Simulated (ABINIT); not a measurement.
# AlP (P6_3mc): G0W0 with ABINIT, start to end, part 2 of 3

Aim: the G0W0 gap of AlP (P6_3mc) on LDA, step by step.

ABINIT 10.8.3; LDA and many-body steps on it, plane waves. Known limits of the many-body steps: not at the basis limit; coarse k mesh.

So far. Step 2 (Ground state): The gap is indirect, with the least direct gap 0.45 eV higher.

## Step 3: Bands along the symmetry lines

Level of this step: DFT, LDA, plane waves, norm-conserving pseudopotentials (ABINIT).

The cheap functional maps the bands first; the places of the edges decide which points the dearer methods must see.

Contents of run.abi:

```
acell 3*1.0 Angstrom
rprim 
  3.863482788917 0.000000000021 0.000000000000
  -1.931741394477 3.345874242275 0.000000000000
  0.000000000000 0.000000000000 6.341443150000
ntypat 2
znucl 13 15
natom 4
typat 1 1 2 2
xred 
  0.333333333333 0.666666666667 0.000069000000
  0.666666666667 0.333333333333 0.500069000000
  0.333333333333 0.666666666667 0.374931000000
  0.666666666667 0.333333333333 0.874931000000
pp_dirpath "pseudos"
pseudos "Al.upf, P.upf"
ecut 18
iscf -2
irdden 1
kptopt 0
nkpt 75
kpt 
  0.00000000 0.00000000 0.00000000
  0.06250000 0.00000000 0.00000000
  0.12500000 0.00000000 0.00000000
  0.18750000 0.00000000 0.00000000
  0.25000000 0.00000000 0.00000000
  0.31250000 0.00000000 0.00000000
  0.37500000 0.00000000 0.00000000
  0.43750000 0.00000000 0.00000000
  0.50000000 0.00000000 0.00000000
  0.47916667 0.04166667 0.00000000
  0.45833333 0.08333333 0.00000000
  0.43750000 0.12500000 0.00000000
  0.41666666 0.16666666 0.00000000
  0.39583333 0.20833333 0.00000000
  0.37500000 0.25000000 0.00000000
  0.35416666 0.29166666 0.00000000
  0.33333333 0.33333333 0.00000000
  0.29166666 0.29166666 0.00000000
  0.25000000 0.25000000 0.00000000
  0.20833333 0.20833333 0.00000000
  0.16666666 0.16666666 0.00000000
  0.12500000 0.12500000 0.00000000
  0.08333333 0.08333333 0.00000000
  0.04166667 0.04166667 0.00000000
  0.00000000 0.00000000 0.00000000
  0.00000000 0.00000000 0.06250000
  0.00000000 0.00000000 0.12500000
  0.00000000 0.00000000 0.18750000
  0.00000000 0.00000000 0.25000000
  0.00000000 0.00000000 0.31250000
  0.00000000 0.00000000 0.37500000
  0.00000000 0.00000000 0.43750000
  0.00000000 0.00000000 0.50000000
  0.06250000 0.00000000 0.50000000
  0.12500000 0.00000000 0.50000000
  0.18750000 0.00000000 0.50000000
  0.25000000 0.00000000 0.50000000
  0.31250000 0.00000000 0.50000000
  0.37500000 0.00000000 0.50000000
  0.43750000 0.00000000 0.50000000
  0.50000000 0.00000000 0.50000000
  0.47916667 0.04166667 0.50000000
  0.45833333 0.08333333 0.50000000
  0.43750000 0.12500000 0.50000000
  0.41666666 0.16666666 0.50000000
  0.39583333 0.20833333 0.50000000
  0.37500000 0.25000000 0.50000000
  0.35416666 0.29166666 0.50000000
  0.33333333 0.33333333 0.50000000
  0.29166666 0.29166666 0.50000000
  0.25000000 0.25000000 0.50000000
  0.20833333 0.20833333 0.50000000
  0.16666666 0.16666666 0.50000000
  0.12500000 0.12500000 0.50000000
  0.08333333 0.08333333 0.50000000
  0.04166667 0.04166667 0.50000000
  0.00000000 0.00000000 0.50000000
  0.50000000 0.00000000 0.50000000
  0.50000000 0.00000000 0.43750000
  0.50000000 0.00000000 0.37500000
  0.50000000 0.00000000 0.31250000
  0.50000000 0.00000000 0.25000000
  0.50000000 0.00000000 0.18750000
  0.50000000 0.00000000 0.12500000
  0.50000000 0.00000000 0.06250000
  0.50000000 -0.00000000 0.00000000
  0.33333333 0.33333333 0.50000000
  0.33333333 0.33333333 0.43750000
  0.33333333 0.33333333 0.37500000
  0.33333333 0.33333333 0.31250000
  0.33333333 0.33333333 0.25000000
  0.33333333 0.33333333 0.18750000
  0.33333333 0.33333333 0.12500000
  0.33333333 0.33333333 0.06250000
  0.33333333 0.33333333 0.00000000
istwfk *1
nband 15
nbdbuf 2
tolwfr 1e-08
nstep 40
prtwf 0
prtvol 0
indata_prefix "in"
outdata_prefix "out"
tmpdata_prefix "tmp"
```

Run with:

```console
OMP_NUM_THREADS=1 mpirun -n 4 abinit run.abi > log
```

Numbers of over 12 decimals in the logs are rounded to 6 here.

Output:

```text
.Version 10.8.3 of ABINIT. v10.8.2 released Aug 2026.

 Symmetries : space group P6_3 m c (#186); Bravais hP (primitive hexag.)
[... echo of the input left out ...]
== DATASET  1 ==================================================================
-   mpi_nproc: 4, omp_nthreads: 1 (-1 if OMP is not activated)

--- !DatasetInfo
iteration_state: {dtset: 1, }
dimensions: {natom: 4, nkpt: 75, mband: 15, nsppol: 1, nspinor: 1, nspden: 1, mpw: 2045, }
cutoff_energies: {ecut:  18.0, pawecutdg:  -1.0, }
electrons: {nelect:   1.60000000E+01, charge:   0.00000000E+00, occopt:   1.00000000E+00, tsmear:   1.00000000E-02, }

 Real(R)+Recip(G) space primitive vectors, cartesian coordinates (Bohr,Bohr^-1):
 R(1)=  7.3009244  0.0000000  0.0000000  G(1)=  0.1369690  0.0790791  0.0000000
 R(2)= -3.6504622  6.3227860  0.0000000  G(2)=  0.0000000  0.1581581  0.0000000
 R(3)=  0.0000000  0.0000000 11.9835908  G(3)=  0.0000000  0.0000000  0.0834474
 Unit cell volume ucvol=  5.5318870E+02 bohr^3
 Angles (23,13,12)=  9.00000000E+01  9.00000000E+01  1.20000000E+02 degrees

 getcut: wavevector=  0.0000  0.0000  0.0000  ngfft=  30  30  48
         ecut(hartree)=     18.000   => boxcut(ratio)=   2.09726

--- Pseudopotential description ------------------------------------------------
- Al Generated using ONCVPSP code by D. R. Hamann
- 13.00000   3.00000  180309                  znucl, zion, pspdat
12 -1012 2 -1 1854                            pspcod,pspxc,lmax,lloc,mmax
     nproj     2     2     2
  pspatm : epsatm=    0.57439143
         --- l  ekb(1:nproj) -->
             0    5.725870    0.726131
             1    6.190420    0.914022
             2   -4.229503   -0.925599
 pspatm: atomic psp has been read  and splines computed

- P Generated using ONCVPSP code by D. R. Hamann
- 15.00000   5.00000  180309                  znucl, zion, pspdat
12 -1012 2 -1 1298                            pspcod,pspxc,lmax,lloc,mmax
     nproj     2     2     2
  pspatm : epsatm=    7.03163270
         --- l  ekb(1:nproj) -->
[...]
pspatm: atomic psp has been read  and splines computed

--------------------------------------------------------------------------------

================================================================================
 prteigrs : about to open file out_EIG
 Non-SCF case, kpt    1 (  0.00000  0.00000  0.00000), residuals and eigenvalues=
  3.92E-09  4.94E-09  3.24E-09  3.22E-09  7.61E-09  2.46E-09  4.23E-09  7.47E-09
  5.73E-09  4.76E-09  5.08E-09  5.87E-09  3.69E-09  3.87E-07  8.69E-06
 -2.7416E-01 -2.1250E-01 -5.6472E-02  1.1733E-01  1.1733E-01  1.4737E-01
  1.5160E-01  1.5160E-01  2.3453E-01  2.6361E-01  3.0418E-01  3.0418E-01
[...]
Non-SCF case, kpt    2 (  0.06250  0.00000  0.00000), residuals and eigenvalues=
  9.52E-09  3.89E-09  3.92E-09  7.70E-09  2.31E-09  3.15E-09  8.28E-09  8.54E-09
[...]
Non-SCF case, kpt   74 (  0.33333  0.33333  0.06250), residuals and eigenvalues=
[...]
Non-SCF case, kpt   75 (  0.33333  0.33333  0.00000), residuals and eigenvalues=
[...]
-1.9496E-01 -1.9496E-01 -2.0085E-02 -2.0085E-02 -7.3209E-04  5.5162E-02
  5.5162E-02  6.1279E-02  2.2885E-01  3.7239E-01  3.7239E-01  3.7427E-01
[...]
--- !ResultsGS
iteration_state: {dtset: 1, }
comment   : Summary of ground state results
lattice_vectors:
- [  7.3009244,   0.0000000,   0.0000000, ]
- [ -3.6504622,   6.3227860,   0.0000000, ]
- [  0.0000000,   0.0000000,  11.9835908, ]
lattice_lengths: [   7.30092,    7.30092,   11.98359, ]
lattice_angles: [ 90.000,  90.000, 120.000, ] # degrees, (23, 13, 12)
lattice_volume:   5.5318870E+02
convergence: {deltae:  0.000E+00, res2:  0.000E+00, residm:  9.994E-09, diffor:  0.000E+00, }
etotal    :  -1.87230185E+01
entropy   :   0.00000000E+00
fermie    :   1.51598032E-01
cartesian_stress_tensor: null
pressure_GPa: null
xred      :
- [  3.3333E-01,   6.6667E-01,   6.9000E-05, Al]
- [  6.6667E-01,   3.3333E-01,   5.0007E-01, Al]
- [  3.3333E-01,   6.6667E-01,   3.7493E-01,  P]
- [  6.6667E-01,   3.3333E-01,   8.7493E-01,  P]
cartesian_forces: null
force_length_stats: {min: null, max: null, mean: null, }

 Integrated electronic density in atomic spheres:
 ------------------------------------------------
 Atom  Sphere_radius  Integrated_density
[...]
================================================================================

 ----iterations are completed or convergence reached----

 Mean square residual over all n,k,spin=   57.390E-10; max=  99.942E-10
 reduced coordinates (array xred) for    4 atoms
[...]
0.333333333333      0.666666666667      0.374931000000
       0.666666666667      0.333333333333      0.874931000000

 cartesian coordinates (angstrom) at end:
    1     -1.233e-11     2.230583     0.00043756
    2      1.931741     1.115291     3.171159
    3     -1.233e-11     2.230583     2.377604
    4      1.931741     1.115291     5.548325
 length scales=  1.889726125908  1.889726125908  1.889726125908 bohr
              =  1.000000000000  1.000000000000  1.000000000000 angstroms
 prteigrs : about to open file out_EIG
 Eigenvalues (hartree) for nkpt=  75  k points:
 kpt#   1, nband= 15, wtk=  1.00000, kpt=  0.0000  0.0000  0.0000 (reduced coord)
[...]
kpt#   2, nband= 15, wtk=  1.00000, kpt=  0.0625  0.0000  0.0000 (reduced coord)
[...]
kpt#   3, nband= 15, wtk=  1.00000, kpt=  0.1250  0.0000  0.0000 (reduced coord)
[...]
kpt#  74, nband= 15, wtk=  1.00000, kpt=  0.3333  0.3333  0.0625 (reduced coord)
  -0.19489   -0.19489   -0.02131   -0.02131   -0.00033    0.05719    0.05719    0.06027
   0.23076    0.36062    0.36062    0.37422    0.39341    0.39341    0.43507
 kpt#  75, nband= 15, wtk=  1.00000, kpt=  0.3333  0.3333  0.0000 (reduced coord)
  -0.19496   -0.19496   -0.02009   -0.02009   -0.00073    0.05516    0.05516    0.06128
   0.22885    0.37239    0.37239    0.37427    0.38796    0.38796    0.42825

== END DATASET(S) ==============================================================
================================================================================

 -outvars: echo values of variables after computation  --------
            nband          15
             nkpt          75
          spgroup         186
 [... the other variables as echoed above ...]

 Calculation completed.
```

It took 12 s on 4 MPI ranks of Arm Neoverse V1, shared host; peak memory 0.27 GiB; 48 s of CPU time.

Numbers from this step:

```
gap                        : 1.808 eV
k of the valence top       : 0, 0, 0
k of the conduction bottom : 0.5, 0, 0
least direct gap           : 2.257 eV
```

The gap is 1.808 eV, as in the run before at this level.

Electronic bands along the path, in eV, zero at the top of the highest filled band; v1 is the highest filled band, c1 the lowest empty one:

```
    point     v4     v3     v2     v1    c1    c2    c3    c4
        Γ  -0.93  -0.12   0.00   0.00  2.26  3.05  4.15  4.15
  halfway  -2.50  -1.69  -0.74  -0.45  2.52  3.97  4.36  4.91
        M  -3.54  -2.20  -2.07  -0.86  1.81  3.27  3.87  4.65
  halfway  -3.55  -2.95  -2.16  -1.75  2.66  3.43  5.02  5.29
        K  -4.15  -2.62  -2.62  -2.46  2.10  6.01  6.01  6.06
  halfway  -3.04  -2.15  -1.00  -0.89  3.61  3.92  4.49  4.58
        Γ  -0.93  -0.12   0.00   0.00  2.26  3.05  4.15  4.15
  halfway  -0.82  -0.82  -0.16  -0.16  2.47  3.73  4.26  4.26
        A  -0.51  -0.51  -0.51  -0.51  3.08  3.08  4.67  4.67
  halfway  -1.97  -1.97  -1.17  -1.17  2.91  2.91  4.68  4.68
        L  -1.67  -1.67  -1.64  -1.64  2.17  2.17  3.18  3.18
  halfway  -2.76  -2.76  -1.36  -1.36  2.75  2.75  4.18  4.18
        H  -3.49  -3.49  -1.24  -1.24  2.99  2.99  4.60  4.60
  halfway  -1.97  -1.97  -1.68  -1.68  3.55  3.55  4.82  4.82
        A  -0.51  -0.51  -0.51  -0.51  3.08  3.08  4.67  4.67
jump to L  -1.67  -1.67  -1.64  -1.64  2.17  2.17  3.18  3.18
  halfway  -2.85  -2.05  -1.55  -1.13  2.02  2.19  3.98  4.58
        M  -3.54  -2.20  -2.07  -0.86  1.81  3.27  3.87  4.65
jump to H  -3.49  -3.49  -1.24  -1.24  2.99  2.99  4.60  4.60
  halfway  -3.97  -2.83  -1.94  -1.94  2.86  4.12  4.12  5.95
        K  -4.15  -2.62  -2.62  -2.46  2.10  6.01  6.01  6.06
```

## Step 4: Empty states on the mesh, 3×3×2 mesh, 63 bands

The sums over transitions need many empty states on a uniform mesh; this step solves for them.

Contents of run.abi:

```
acell 3*1.0 Angstrom
rprim 
  3.863482788917 0.000000000021 0.000000000000
  -1.931741394477 3.345874242275 0.000000000000
  0.000000000000 0.000000000000 6.341443150000
ntypat 2
znucl 13 15
natom 4
typat 1 1 2 2
xred 
  0.333333333333 0.666666666667 0.000069000000
  0.666666666667 0.333333333333 0.500069000000
  0.333333333333 0.666666666667 0.374931000000
  0.666666666667 0.333333333333 0.874931000000
pp_dirpath "pseudos"
pseudos "Al.upf, P.upf"
ecut 18
ngkpt 3 3 2
nshiftk 1
shiftk 0 0 0
kptopt 1
chksymbreak 0
irdden 1
istwfk *1
nband 63
prtvol 0
optdriver 6
gwr_task "HDIAGO"
paral_kgb 0
occopt 1
indata_prefix "in"
outdata_prefix "out"
tmpdata_prefix "tmp"
```

Output:

```text
[banner, memory and clock lines left out]
.Version 10.8.3 of ABINIT. v10.8.2 released Aug 2026.

 Symmetries : space group P6_3 m c (#186); Bravais hP (primitive hexag.)
[... echo of the input left out ...]
== DATASET  1 ==================================================================
-   mpi_nproc: 4, omp_nthreads: 1 (-1 if OMP is not activated)

--- !DatasetInfo
iteration_state: {dtset: 1, }
dimensions: {natom: 4, nkpt: 6, mband: 63, nsppol: 1, nspinor: 1, nspden: 1, mpw: 2040, }
cutoff_energies: {ecut:  18.0, pawecutdg:  -1.0, }
electrons: {nelect:   1.60000000E+01, charge:   0.00000000E+00, occopt:   1.00000000E+00, tsmear:   1.00000000E-02, }

.Using double precision arithmetic; gwpc =  8

- Reading GS density from: in_DEN

--- Pseudopotential description ------------------------------------------------
- Al Generated using ONCVPSP code by D. R. Hamann
- 13.00000   3.00000  180309                  znucl, zion, pspdat
12 -1012 2 -1 1854                            pspcod,pspxc,lmax,lloc,mmax
     nproj     2     2     2
  pspatm : epsatm=    0.57439143
         --- l  ekb(1:nproj) -->
             0    5.725870    0.726131
             1    6.190420    0.914022
             2   -4.229503   -0.925599
 pspatm: atomic psp has been read  and splines computed

- P Generated using ONCVPSP code by D. R. Hamann
- 15.00000   5.00000  180309                  znucl, zion, pspdat
12 -1012 2 -1 1298                            pspcod,pspxc,lmax,lloc,mmax
     nproj     2     2     2
  pspatm : epsatm=    7.03163270
         --- l  ekb(1:nproj) -->
             0    6.795192    1.078292
             1    3.452929    0.907117
             2   -3.024864   -0.802189
 pspatm: atomic psp has been read  and splines computed

   2.43392772E+02                                ecore*ucvol(ha*bohr**3)

 Total charge density [el/Bohr^3]
)     Maximum=    1.2380E-01  at reduced coord.    0.8667    0.4333    0.9167
)     Minimum=    9.8850E-04  at reduced coord.    0.3333    0.6667    0.3750
   Integrated=    1.6000E+01

 === KS gaps after direct diagonalization ===
 Indirect band gap semiconductor
 Fundamental gap:     2.102 (eV)
   VBM:     4.125 (eV) at k: [ 0.0000E+00,  0.0000E+00,  0.0000E+00]
   CBM:     6.227 (eV) at k: [ 3.3333E-01,  3.3333E-01,  0.0000E+00]
 Direct gap:         2.257 (eV) at k: [ 0.0000E+00,  0.0000E+00,  0.0000E+00]

== END DATASET(S) ==============================================================

 -outvars: echo values of variables after computation  --------
           etotal      0.0000000000E+00
            nband          63
             nkpt           6
          spgroup         186
 [... the other variables as echoed above ...]

 Calculation completed.
```

It took 18 s on 4 MPI ranks; peak memory 1.1 GiB.

Numbers from this step:

```
gap                                                           : 2.102 eV
k of the valence top                                          : 0, 0, 0
k of the conduction bottom                                    : 0.3333, 0.3333, 0
least direct gap                                              : 2.257 eV
k points computed                                             : 6
lowest point of the top converged band, above the valence top : 30.69 eV
```

On this mesh the gap is 2.102 eV. The earlier step found 1.808 eV, so this mesh misses an edge.

## Step 5: Screening, 3×3×2 mesh, 55 bands, screening to 87.1 eV

The RPA dielectric matrix is built and inverted for each q.

This step: RPA screening on LDA, plane waves, norm-conserving pseudopotentials.

Changes to run.abi since step 4:

```diff
@@ -22,10 +22,11 @@
 chksymbreak 0
-irdden 1
 istwfk *1
-nband 63
-prtvol 0
-optdriver 6
-gwr_task "HDIAGO"
-paral_kgb 0
 occopt 1
+irdwfk 1
+optdriver 3
+nband 55
+ecuteps 3.2
+inclvkb 2
+awtr 1
+symchi 1
 indata_prefix "in"
```

Output:

```text
.Version 10.8.3 of ABINIT. v10.8.2 released Aug 2026.

 Symmetries : space group P6_3 m c (#186); Bravais hP (primitive hexag.)
[... echo of the input left out ...]
== DATASET  1 ==================================================================
-   mpi_nproc: 4, omp_nthreads: 1 (-1 if OMP is not activated)

--- !DatasetInfo
iteration_state: {dtset: 1, }
dimensions: {natom: 4, nkpt: 6, mband: 55, nsppol: 1, nspinor: 1, nspden: 1, mpw: 2040, }
cutoff_energies: {ecut:  18.0, pawecutdg:  -1.0, }
electrons: {nelect:   1.60000000E+01, charge:   0.00000000E+00, occopt:   1.00000000E+00, tsmear:   1.00000000E-02, }

 SCREENING: Calculation of the susceptibility and dielectric matrices

 Based on a program developped by R.W. Godby, V. Olevano, G. Onida, and L. Reining.
 Incorporated in ABINIT by V. Olevano, G.-M. Rignanese, and M. Torrent.
.Using double precision arithmetic ; gwpc =  8

[... cell and pseudopotentials left out ...]
--------------------------------------------------------------------------------

 ==== K-mesh for the wavefunctions ====
 Number of points in the irreducible wedge :     6
[... list of points left out ...]
 Together with 12 symmetry operations and time-reversal symmetry
 yields    18 points in the full Brillouin Zone.

 ==== Q-mesh for the screening function ====
 Number of points in the irreducible wedge :     6
[... list of points left out ...]
 Together with 12 symmetry operations and time-reversal symmetry
 yields    18 points in the full Brillouin Zone.

 setmesh: FFT mesh size selected  =    18x   18x   32
          total number of points  =        10368

 vcoul_init : cutoff-mode = AUXILIARY_FUNCTION
 q-points for optical limit:   1
     1)      0.000010    0.000020    0.000030

- screening: taking advantage of time-reversal symmetry
- Maximum band index for partially occupied states nbvw = 8
- Remaining bands to be divided among processors   nbcw = 47
- Number of bands treated by each node ~11

 Number of electrons calculated from density =   16.0000; Expected =   16.0000
 average of density, n =  0.028923
 r_s =    2.0209
 omega_plasma =   16.4051 [eV]

 calculating chi0 at frequencies [eV] :
  1    0.000000E+00    0.000000E+00
  2    0.000000E+00    1.640510E+01

--------------------------------------------------------------------------------
  q-point number  1        q = ( 0.000000, 0.000000, 0.000000) [r.l.u.]
--------------------------------------------------------------------------------
[... chi0 elements left out ...]
 For q-point:  0.000010 0.000020 0.000030
  dielectric constant =  11.8632
  dielectric constant without local fields =  13.5824

  Average fulfillment of the sum rule on Im[epsilon] for q-point    1 :     67.18  [%]
[... wings left out ...]
  q-point number  2        q = ( 0.333333, 0.000000, 0.000000) [r.l.u.]
--------------------------------------------------------------------------------
[... chi0 elements left out ...]
  Average fulfillment of the sum rule on Im[epsilon] for q-point    2 :     74.31  [%]

 [... 4 further q-points ...]
```

Run time: 4 s. Hardware: 4 MPI ranks; peak memory 0.35 GiB.

This step gave:

```yaml
eps_infinity_with_local_fields_on_this_mesh_along_the_program_s_q_direction: 11.86
the_same_without_local_fields: 13.58
plasma_frequency: 16.41 eV
plane_waves_in_the_screening_matrix: 135
```

Local fields lower ε∞ by 13 %. On a Γ-centred mesh this coarse the value itself is usually too large, while a short band sum pulls it down.

(Part 2 of 3 ends here.)

[Paths, hosts, dates, memory and timing lines, banners, echoed tables and standing remarks are left out of the program output.]

[Logs are printed without paths, hosts, clocks, repeated set-up lines and the standing remarks that a program may print on its own settings, such as how far it seeks lower states.]

[Runs of the session that timed out or met a known fault of the program may be left out.]

[Hosts, paths, dates, database ids (printed as entryN), source tags and the programs' standing remarks are cut or masked in the printed files.]

[G0W0 gaps are taken among the corrected bands and points alone; a level outside them can change the order at an edge.]

[Where the unnamed code stands beside ABINIT at settings called matched, ABINIT's density can come from a denser mesh and the files from another edition; pairs whose starting gaps differed by over 0.03 eV were left out, so agreement reads better than it is.]
